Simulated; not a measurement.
**A convergence test on GaS (P6_3/mmc): k mesh of the density**

How far can the k mesh of the density be lowered for the gap of GaS (P6_3/mmc)?

Method: DFT, PBE, plane waves, PAW.

Most raw output is cut from this account.

## (1) Starting point

It takes space group P6_3/mmc (No. 194, hexagonal). Conventional cell: a = 3.585 Å, b = 3.585 Å, c = 15.500 Å, α = 90.00°, β = 90.00°, γ = 120.00°. Nearest to Ga lie 3 S at 2.34 Å and 1 Ga at 2.48 Å. S has 3 Ga at 2.34 Å nearest. Farther neighbours and most contacts between anions are not listed.

Structure file:

```cif
data_structure
_symmetry_space_group_name_H-M 'P6_3/mmc'
_symmetry_Int_Tables_number 194
_cell_length_a 3.5850
_cell_length_b 3.5850
_cell_length_c 15.5000
_cell_angle_alpha 90.000
_cell_angle_beta 90.000
_cell_angle_gamma 120.000
_cell_volume 172.52
loop_
_atom_site_label
_atom_site_type_symbol
_atom_site_symmetry_multiplicity
_atom_site_Wyckoff_symbol
_atom_site_fract_x
_atom_site_fract_y
_atom_site_fract_z
_atom_site_occupancy
Ga1 Ga 4 f 0.33333 0.66667 0.17000 1
S1 S 4 f 0.33333 0.66667 0.60000 1
```

The cell and positions come from the Crystallography Open Database and are kept as given unless a step says otherwise. The default PAW set here is soft_2. Its files were made with PBE.

## (2) k mesh of the density: 3×3×1

input.yaml

```yaml
crystal:
  lattice:
    - [3.585, 0.0, 0.0]
    - [-1.7925, 3.1047010726, 0.0]
    - [0.0, 0.0, 15.5]
  atoms:
    - { symbol: Ga, position: [0.3333333333, 0.6666666667, 0.17] }
    - { symbol: Ga, position: [0.6666666667, 0.3333333333, 0.67] }
    - { symbol: Ga, position: [0.3333333333, 0.6666666667, 0.33] }
    - { symbol: Ga, position: [0.6666666667, 0.3333333333, 0.83] }
    - { symbol: S, position: [0.3333333333, 0.6666666667, 0.6] }
    - { symbol: S, position: [0.6666666667, 0.3333333333, 0.1] }
    - { symbol: S, position: [0.3333333333, 0.6666666667, 0.9] }
    - { symbol: S, position: [0.6666666667, 0.3333333333, 0.4] }
kpoints:
  mp_grid: { grid: [3, 3, 1] }
  band_path:
    path:
      - [0.0, 0.0, 0.0]
      - [0.5, 0.0, 0.0]
      - [0.33333333, 0.33333333, 0.0]
      - [0.0, 0.0, 0.5]
      - [0.5, 0.0, 0.5]
      - [0.33333333, 0.33333333, 0.5]
    npoints: 1
hamiltonian:
  xc: pbe
scf:
  occupations: { method: fixed }
  n_extra_bands: 6
output:
  eigenvalues: true
```

Run with:

```console
> dft run input.yaml --threads 3 --pin off --max-ram 92160MiB --backend cuda --events-out ev --progress --plain --runs-dir out --devices 1 --max-vram 13GiB
```

Elapsed: 7.5 s, on 1 × NVIDIA H100 80GB HBM3 (shared by 6 runs) with 3 threads of AMD EPYC 7R13 (Zen 3), shared host; peak memory 0.91 GiB.

This step gave:

* gap: 1.549 eV
* valence top at: Γ
* conduction bottom at: M
* least direct gap: 1.626 eV

The gap is indirect, with the least direct gap 0.08 eV higher.

## (3) k mesh of the density: 6×6×2

input.yaml: that of step 2 with these lines changed.

```diff
@@ -15,3 +15,3 @@
 kpoints:
-  mp_grid: { grid: [3, 3, 1] }
+  mp_grid: { grid: [6, 6, 2] }
   band_path:
```

Run time: 6.4 s. Hardware: 1 × NVIDIA H100 80GB HBM3 (shared by 6 runs) with 3 threads; peak memory 0.91 GiB.

Numbers from this step:

```
gap                  : 1.576 eV
valence top at       : Γ
conduction bottom at : M
least direct gap     : 1.643 eV
```

The gap is 1.576 eV, +0.027 eV from the run before at this level.

## (4) k mesh of the density: 12×12×2 (the default)

input.yaml, the sections that differ from step 3:

```yaml
kpoints:
  mp_grid: { grid: [12, 12, 2] }
  band_path:
    path:
      - [[0.0, 0.0, 0.0], [0.5, 0.0, 0.0], [0.33333333, 0.33333333, 0.0], [0.0, 0.0, 0.0], [0.0, 0.0, 0.5], [0.5, 0.0, 0.5], [0.33333333, 0.33333333, 0.5], [0.0, 0.0, 0.5]]
      - [[0.5, 0.0, 0.5], [0.5, 0.0, 0.0]]
      - [[0.33333333, 0.33333333, 0.5], [0.33333333, 0.33333333, 0.0]]
    npoints: 10
scf:
  occupations: { method: fermi_dirac, width: 0.02 }
  n_extra_bands: 6
output:
  eigenvalues: true
  write_density: true
  write_potential: true
  elf: true
  volumetric_format: npy
# crystal, hamiltonian: as in step 3
```

It took 11 s on 1 × NVIDIA H100 80GB HBM3 (shared by 6 runs) with 3 threads; peak memory 0.99 GiB; 5.2 s of CPU time.

This step gave:

```
gap                  : 1.577 eV
valence top at       : Γ
conduction bottom at : M
least direct gap     : 1.644 eV
```

The gap is 1.577 eV, +0.001 eV from the run before at this level.

## (5) The series

Differences are against the last row; a negative gap means that bands overlap, and a run with a band path holds that path's time. Times are wall times on 1 × NVIDIA H100 80GB HBM3 (shared by 6 runs) with 3 threads of AMD EPYC 7R13 (Zen 3), shared host, good to a factor of about two.

| k mesh of the density | gap (eV) | direct gap (eV) | gap error (eV) | energy error (meV/atom) | irreducible k | time |
| --- | --- | --- | --- | --- | --- | --- |
| 3×3×1 | 1.549 | 1.626 | −0.028 | +102.0 | 3 | 7.5 s |
| 6×6×2 | 1.576 | 1.643 | −0.001 | +1.8 | 14 | 6.4 s |
| 12×12×2 | 1.577 | 1.644 | +0.000 | +0.0 | 38 | 11 s |

## (6) Summary of results

| Item | Value |
| --- | --- |
| 3×3×1 | 1.549 eV |
| 6×6×2 | 1.576 eV |
| 12×12×2 | 1.577 eV |

The gap holds to 0.02 eV from 6×6×2 on. At 3×3×1 the gap is off by −0.028 eV and the energy by +102 meV/atom. The gap is read over the mesh and added points near the edges, so meshes differ mainly through the density and, for a hybrid, the exchange operator.

[Paths, hosts, dates, memory and timing lines, banners, echoed tables and standing remarks are left out of the program output.]

[Logs are printed without paths, hosts, clocks, repeated set-up lines and the standing remarks that a program may print on its own settings, such as how far it seeks lower states.]

[Runs of the session that timed out or met a known fault of the program may be left out.]

[Cells called generated may have been cut or substituted from an entry of the Crystallography Open Database or the Materials Project.]

[Hosts, paths, dates, database ids (printed as entryN), source tags and the programs' standing remarks are cut or masked in the printed files.]
